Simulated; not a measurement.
# ThSiO4 (I4_1/amd): the host for defect calculations, part 2 of 3

Aim: the runs on the perfect crystal ThSiO4 (I4_1/amd) that a defect calculation needs first.

Plane-wave PAW DFT, PBEsol; relaxation of the host's cell and atoms (the session's first sound run).

So far: The starting structure; Host cell relaxation; Primitive cell on a dense mesh.

## 4. Self-consistent run

This step: plane-wave PAW DFT, PBEsol; single point of the defect-free supercell, a test of its k-points.

System of this step: ThSiO4 (I4_1/amd). The cell holds 48 atoms: 8 Th, 8 Si and 32 O. Its edges and angles: a = 9.515 Å, b = 9.515 Å, c = 10.083 Å, α = 58.0°, β = 58.0°, γ = 64.0°.

Contents of pristine.sampling/input.yaml:

```yaml
crystal:
  lattice:
    - [0.0, 7.1297548692, 6.301605847]
    - [7.1297548692, 0.0, 6.301605847]
    - [7.1297548692, 7.1297548692, 0.0]
  atoms:
    - { symbol: Th, position: [0.0, 0.0, 0.5] }
    - { symbol: Th, position: [0.25, 0.25, 0.75] }
    - { symbol: Th, position: [0.5, 0.5, 0.0] }
    - { symbol: Th, position: [0.75, 0.75, 0.25] }
    - { symbol: Th, position: [0.125, 0.625, 0.375] }
    - { symbol: Th, position: [0.375, 0.875, 0.625] }
    - { symbol: Th, position: [0.625, 0.125, 0.875] }
    - { symbol: Th, position: [0.875, 0.375, 0.125] }
    - { symbol: Si, position: [0.0, 0.0, 0.0] }
    - { symbol: Si, position: [0.25, 0.25, 0.25] }
    - { symbol: Si, position: [0.5, 0.5, 0.5] }
    - { symbol: Si, position: [0.75, 0.75, 0.75] }
    - { symbol: Si, position: [0.125, 0.625, 0.875] }
    - { symbol: Si, position: [0.375, 0.875, 0.125] }
    - { symbol: Si, position: [0.625, 0.125, 0.375] }
    - { symbol: Si, position: [0.875, 0.375, 0.625] }
    - { symbol: O, position: [0.2448400495, 0.422070437, 0.2551599505] }
    - { symbol: O, position: [0.4948400495, 0.672070437, 0.5051599505] }
    - { symbol: O, position: [0.7448400495, 0.922070437, 0.7551599505] }
    - { symbol: O, position: [0.9948400495, 0.172070437, 0.0051599505] }
    - { symbol: O, position: [0.1198400495, 0.797070437, 0.702929563] }
    - { symbol: O, position: [0.3698400495, 0.047070437, 0.952929563] }
    - { symbol: O, position: [0.6198400495, 0.297070437, 0.202929563] }
    - { symbol: O, position: [0.8698400495, 0.547070437, 0.452929563] }
    - { symbol: O, position: [0.047070437, 0.3698400495, 0.6301599505] }
    - { symbol: O, position: [0.297070437, 0.6198400495, 0.8801599505] }
    - { symbol: O, position: [0.547070437, 0.8698400495, 0.1301599505] }
    - { symbol: O, position: [0.797070437, 0.1198400495, 0.3801599505] }
    - { symbol: O, position: [0.172070437, 0.9948400495, 0.827929563] }
    - { symbol: O, position: [0.422070437, 0.2448400495, 0.077929563] }
    - { symbol: O, position: [0.672070437, 0.4948400495, 0.327929563] }
    - { symbol: O, position: [0.922070437, 0.7448400495, 0.577929563] }
    - { symbol: O, position: [0.077929563, 0.2551599505, 0.2448400495] }
    - { symbol: O, position: [0.327929563, 0.5051599505, 0.4948400495] }
    - { symbol: O, position: [0.577929563, 0.7551599505, 0.7448400495] }
    - { symbol: O, position: [0.827929563, 0.0051599505, 0.9948400495] }
    - { symbol: O, position: [0.202929563, 0.8801599505, 0.297070437] }
    - { symbol: O, position: [0.452929563, 0.1301599505, 0.547070437] }
    - { symbol: O, position: [0.702929563, 0.3801599505, 0.797070437] }
    - { symbol: O, position: [0.952929563, 0.6301599505, 0.047070437] }
    - { symbol: O, position: [0.1301599505, 0.452929563, 0.8698400495] }
    - { symbol: O, position: [0.3801599505, 0.702929563, 0.1198400495] }
    - { symbol: O, position: [0.6301599505, 0.952929563, 0.3698400495] }
    - { symbol: O, position: [0.8801599505, 0.202929563, 0.6198400495] }
    - { symbol: O, position: [0.0051599505, 0.827929563, 0.172070437] }
    - { symbol: O, position: [0.2551599505, 0.077929563, 0.422070437] }
    - { symbol: O, position: [0.5051599505, 0.327929563, 0.672070437] }
    - { symbol: O, position: [0.7551599505, 0.577929563, 0.922070437] }
basis:
  ecutwfc: 420
  xc_grid: 2
hamiltonian:
  xc: pbesol
kpoints:
  mp_grid: { grid: [1, 1, 1], shift: [0.25, 0.25, 0.25] }
scf:
  occupations: { method: fermi_dirac, width: 0.01 }
  max_iter: 80
```

Launch:

```console
> dft run input.yaml --threads 4 --pin off --max-ram 7536MiB --backend cpu --events-out ev --progress --plain --runs-dir out
```

Numbers of over 12 decimals in the logs are rounded to 6 here.

The log of the run:

```text
[...]
Crystal: 48 atoms, lattice volume = 640.664 Å³
Basis set: ecut = 420 eV, 12505 PW (Γ), exchange–correlation on 128×128×144 points (8 copies of the dense FFT grid, shifted against one another)
Bands: 208, of which v1, the nominal top of the filled ones, is band 160 counted from 1 (159 counted from 0)
Symmetry: 16 space group operations
k-points: 1
[...]
SCF iter   1: F=—  HF=-127450.336644 eV  |F-HF|=—  |Δ(HF+E_count)|=         —  Δρ=1.46e-2  dr2=1.17e0  ethr=1.77e-3  ⟨swp⟩=7.0  Hψ=923  notcnv=0
[...]
SCF iter   8: F=-127450.068323 eV  HF=-127450.068323 eV  |F-HF|=2.04e-8  |Δ(HF+E_count)|=   2.43e-7  Δρ=2.32e-6  dr2=3.08e-8  ethr=2.00e-10  ⟨swp⟩=1.0  Hψ=486  notcnv=0
SCF 1 converged in 8 iterations: F = -127450.068323 eV  dr2 = 3.08e-8
[...]
SCF converged after 8 iterations
Free energy (F): -127450.068323 eV
[...]
Internal energy: -127450.068323 eV  (E = F + TS)
E sigma→0 (E₀):  -127450.068323 eV
Fermi energy:    10.116363 eV
[...]
```

Elapsed: 4.1 s, on 4 threads of Arm Neoverse V1, shared host; peak memory 1 GiB; 15 s of CPU time.

This step gave:

```yaml
energy_over_dense_mesh: -8.38e-4 eV/atom
```

## 5. Defect free supercell relaxed from its symmetric sites

This cell, the one that will hold the defects, is built from the relaxed host. Its coarser k-points can move the atoms a little, so it is relaxed from the symmetric sites, as the reference for the test of stability.

This step: plane-wave PAW DFT, PBEsol; relaxation of the defect-free supercell from its symmetric sites.

pristine.symmetric/input.yaml, as its differences from pristine.sampling/input.yaml of step 4:

```diff
@@ -64 +64,12 @@
   max_iter: 80
+output:
+  forces: true
+relax:
+  f_tol: 0.01
+  max_steps: 60
+  escape_saddle: false
+checkpoint:
+  write: "../pristine.symmetric.run"
+  compress: false
+  write_wavefunctions: false
+  write_every: 100000
```

The log of the run:

```text
[...]
Crystal: 48 atoms, lattice volume = 640.664 Å³
Basis set: ecut = 420 eV, 12505 PW (Γ), exchange–correlation on 128×128×144 points (8 copies of the dense FFT grid, shifted against one another)
Bands: 208, of which v1, the nominal top of the filled ones, is band 160 counted from 1 (159 counted from 0)
Symmetry: 16 space group operations
k-points: 1
[...]
SCF iter   1: F=—  HF=-127450.336644 eV  |F-HF|=—  |Δ(HF+E_count)|=         —  Δρ=1.46e-2  dr2=1.17e0  ethr=1.77e-3  ⟨swp⟩=7.0  Hψ=923  notcnv=0
[...]
SCF iter   6: F=-127450.068322 eV  HF=-127450.068322 eV  |F-HF|=1.01e-7  |Δ(HF+E_count)|=   7.02e-6  Δρ=1.79e-5  dr2=2.14e-6  ethr=7.81e-10  ⟨swp⟩=4.0  Hψ=684  notcnv=0
SCF 1 converged in 6 iterations: F = -127450.068322 eV  dr2 = 2.14e-6
[...]
relax step   1: F+E_penalty+E_count = -127450.06832167 eV  Δ(F+E_penalty+E_count) = +0.000e0 eV  max|allowed force component| = 1.306e-2 eV/Å  Δτ_max = 0.0000 Å  (6 SCF iters, dr2 threshold 2.50e-6 eV, accepted)
[...]
relax step   2: F+E_penalty+E_count = -127450.06820369 eV  Δ(F+E_penalty+E_count) = +1.180e-4 eV  max|allowed force component| = 2.131e-2 eV/Å  Δτ_max = 0.0030 Å  (5 SCF iters, rejected (line search))
relax step   3: F+E_penalty+E_count = -127450.06832268 eV  Δ(F+E_penalty+E_count) = -1.006e-6 eV  max|allowed force component| = 1.293e-2 eV/Å  Δτ_max = 0.0000 Å  (5 SCF iters, accepted)
relax step   4: F+E_penalty+E_count = -127450.06820854 eV  Δ(F+E_penalty+E_count) = +1.141e-4 eV  max|allowed force component| = 2.111e-2 eV/Å  Δτ_max = 0.0030 Å  (5 SCF iters, rejected (line search))
SCF iter   1: F=—  HF=-127450.067760 eV  |F-HF|=—  |Δ(HF+E_count)|=         —  Δρ=2.29e-4  dr2=1.70e-4  ethr=5.17e-7  ⟨swp⟩=2.0  Hψ=411  notcnv=0  defer=37
[...]
SCF iter   5: F=-127450.068497 eV  HF=-127450.068497 eV  |F-HF|=5.15e-9  |Δ(HF+E_count)|=   1.10e-7  Δρ=1.40e-6  dr2=1.22e-8  ethr=3.13e-11  ⟨swp⟩=4.0  Hψ=678  notcnv=0
SCF 5 converged in 5 iterations: F = -127450.068497 eV  dr2 = 1.22e-8
relax step   5: F+E_penalty+E_count = -127450.06849711 eV  Δ(F+E_penalty+E_count) = -1.744e-4 eV  max|allowed force component| = 4.107e-3 eV/Å  Δτ_max = 0.0015 Å  (5 SCF iters, accepted)
SCF converged after 5 iterations
Free energy (F): -127450.068497 eV
[...]
Internal energy: -127450.068497 eV  (E = F + TS)
E sigma→0 (E₀):  -127450.068497 eV
Fermi energy:    10.116210 eV
[...]
--- Forces (eV/Å), atoms counted from 1 ---
  atom   1  Th     0.00125189    -0.00125189     0.00000000
  atom   2  Th     0.00125189    -0.00125189    -0.00000000
  atom   3  Th     0.00125189    -0.00125189    -0.00000000
  atom   4  Th     0.00125189    -0.00125189    -0.00000000
  atom   5  Th    -0.00125189     0.00125189    -0.00000000
  atom   6  Th    -0.00125189     0.00125189    -0.00000000
  atom   7  Th    -0.00125189     0.00125189    -0.00000000
  atom   8  Th    -0.00125189     0.00125189     0.00000000
  atom   9  Si    -0.00124429     0.00124429    -0.00000000
  atom  10  Si    -0.00124429     0.00124429    -0.00000000
  atom  11  Si    -0.00124429     0.00124429     0.00000000
  atom  12  Si    -0.00124429     0.00124429    -0.00000000
  atom  13  Si     0.00124429    -0.00124429    -0.00000000
  atom  14  Si     0.00124429    -0.00124429     0.00000000
  atom  15  Si     0.00124429    -0.00124429     0.00000000
  atom  16  Si     0.00124429    -0.00124429    -0.00000000
  atom  17  O     -0.00410725     0.00169840    -0.00043324
  atom  18  O     -0.00410725     0.00169840    -0.00043324
  atom  19  O     -0.00410725     0.00169840    -0.00043324
  atom  20  O     -0.00410725     0.00169840    -0.00043324
  atom  21  O     -0.00267395     0.00355951    -0.00061320
  atom  22  O     -0.00267395     0.00355951    -0.00061320
  atom  23  O     -0.00267395     0.00355951    -0.00061320
  atom  24  O     -0.00267395     0.00355951    -0.00061320
  atom  25  O      0.00169840    -0.00410725    -0.00043324
  atom  26  O      0.00169840    -0.00410725    -0.00043324
  atom  27  O      0.00169840    -0.00410725    -0.00043324
  atom  28  O      0.00169840    -0.00410725    -0.00043324
  atom  29  O      0.00355951    -0.00267395    -0.00061320
  atom  30  O      0.00355951    -0.00267395    -0.00061320
  atom  31  O      0.00355951    -0.00267395    -0.00061320
  atom  32  O      0.00355951    -0.00267395    -0.00061320
  atom  33  O     -0.00169840     0.00410725     0.00043324
  atom  34  O     -0.00169840     0.00410725     0.00043324
  atom  35  O     -0.00169840     0.00410725     0.00043324
  atom  36  O     -0.00169840     0.00410725     0.00043324
  atom  37  O     -0.00355951     0.00267395     0.00061320
  atom  38  O     -0.00355951     0.00267395     0.00061320
  atom  39  O     -0.00355951     0.00267395     0.00061320
  atom  40  O     -0.00355951     0.00267395     0.00061320
  atom  41  O      0.00410725    -0.00169840     0.00043324
  atom  42  O      0.00410725    -0.00169840     0.00043324
  atom  43  O      0.00410725    -0.00169840     0.00043324
  atom  44  O      0.00410725    -0.00169840     0.00043324
  atom  45  O      0.00267395    -0.00355951     0.00061320
  atom  46  O      0.00267395    -0.00355951     0.00061320
  atom  47  O      0.00267395    -0.00355951     0.00061320
  atom  48  O      0.00267395    -0.00355951     0.00061320
  max |Σ_I F_I| component: 2.60e-18 eV/Å
--- Relaxed structure (5 steps of the walk, 3 accepted, 0 SCFs on fresh bases) ---
  F+E_penalty+E_count = -127450.06849711 eV   max|allowed force component| = 4.107e-3 eV/Å
  atoms:
    - { symbol: Th, position: [9.811192570141625e-5, -9.811192570141625e-5, 0.5] }
    - { symbol: Th, position: [0.250098, 0.249902, 0.75] }
    - { symbol: Th, position: [0.500098, 0.499902, 0.0] }
    - { symbol: Th, position: [0.750098, 0.749902, 0.25] }
    - { symbol: Th, position: [0.124902, 0.625098, 0.375] }
    - { symbol: Th, position: [0.374902, 0.875098, 0.625] }
    - { symbol: Th, position: [0.624902, 0.125098, 0.875] }
    - { symbol: Th, position: [0.874902, 0.375098, 0.125] }
    - { symbol: Si, position: [-8.188592836879818e-5, 8.188592836879818e-5, 0] }
    - { symbol: Si, position: [0.249918, 0.250082, 0.25] }
    - { symbol: Si, position: [0.499918, 0.500082, 0.5] }
    - { symbol: Si, position: [0.749918, 0.750082, 0.75] }
    - { symbol: Si, position: [0.125082, 0.624918, 0.875] }
    - { symbol: Si, position: [0.375082, 0.874918, 0.125] }
    - { symbol: Si, position: [0.625082, 0.124918, 0.375] }
    - { symbol: Si, position: [0.875082, 0.374918, 0.625] }
    - { symbol: O, position: [0.244795, 0.422158, 0.255096] }
    - { symbol: O, position: [0.494795, 0.672158, 0.505096] }
    - { symbol: O, position: [0.744795, 0.922158, 0.755096] }
    - { symbol: O, position: [0.994795, 0.172158, 0.005096] }
    - { symbol: O, position: [0.119965, 0.796922, 0.702895] }
    - { symbol: O, position: [0.369965, 0.046922, 0.952895] }
    - { symbol: O, position: [0.619965, 0.296922, 0.202895] }
    - { symbol: O, position: [0.869965, 0.546922, 0.452895] }
    - { symbol: O, position: [0.047158, 0.369795, 0.630096] }
    - { symbol: O, position: [0.297158, 0.619795, 0.880096] }
    - { symbol: O, position: [0.547158, 0.869795, 0.130096] }
    - { symbol: O, position: [0.797158, 0.119795, 0.380096] }
    - { symbol: O, position: [0.171922, 0.994965, 0.827895] }
    - { symbol: O, position: [0.421922, 0.244965, 0.077895] }
    - { symbol: O, position: [0.671922, 0.494965, 0.327895] }
    - { symbol: O, position: [0.921922, 0.744965, 0.577895] }
    - { symbol: O, position: [0.077842, 0.255205, 0.244904] }
    - { symbol: O, position: [0.327842, 0.505205, 0.494904] }
    - { symbol: O, position: [0.577842, 0.755205, 0.744904] }
    - { symbol: O, position: [0.827842, 0.005205, 0.994904] }
    - { symbol: O, position: [0.203078, 0.880035, 0.297105] }
    - { symbol: O, position: [0.453078, 0.130035, 0.547105] }
    - { symbol: O, position: [0.703078, 0.380035, 0.797105] }
    - { symbol: O, position: [0.953078, 0.630035, 0.047105] }
    - { symbol: O, position: [0.130205, 0.452842, 0.869904] }
    - { symbol: O, position: [0.380205, 0.702842, 0.119904] }
    - { symbol: O, position: [0.630205, 0.952842, 0.369904] }
    - { symbol: O, position: [0.880205, 0.202842, 0.619904] }
    - { symbol: O, position: [0.005035, 0.828078, 0.172105] }
    - { symbol: O, position: [0.255035, 0.078078, 0.422105] }
    - { symbol: O, position: [0.505035, 0.328078, 0.672105] }
    - { symbol: O, position: [0.755035, 0.578078, 0.922105] }
```

Elapsed: 15 s, on 4 threads; peak memory 1 GiB.

Hardly anything moved in the relaxation; the energy changed by under 0.2 meV an atom.

[end of part 2 of 3]

[Logs are printed without paths, hosts, clocks, repeated set-up lines and the standing remarks that a program may print on its own settings, such as how far it seeks lower states.]

[Hosts, paths, dates, database ids (printed as entryN), source tags and the programs' standing remarks are cut or masked in the printed files.]

[Runs of the host that timed out are not shown.]

[For some hosts the program warned that the k-mesh of the response run may be too coarse for force constants and the static dielectric constant; such warnings are not always shown.]
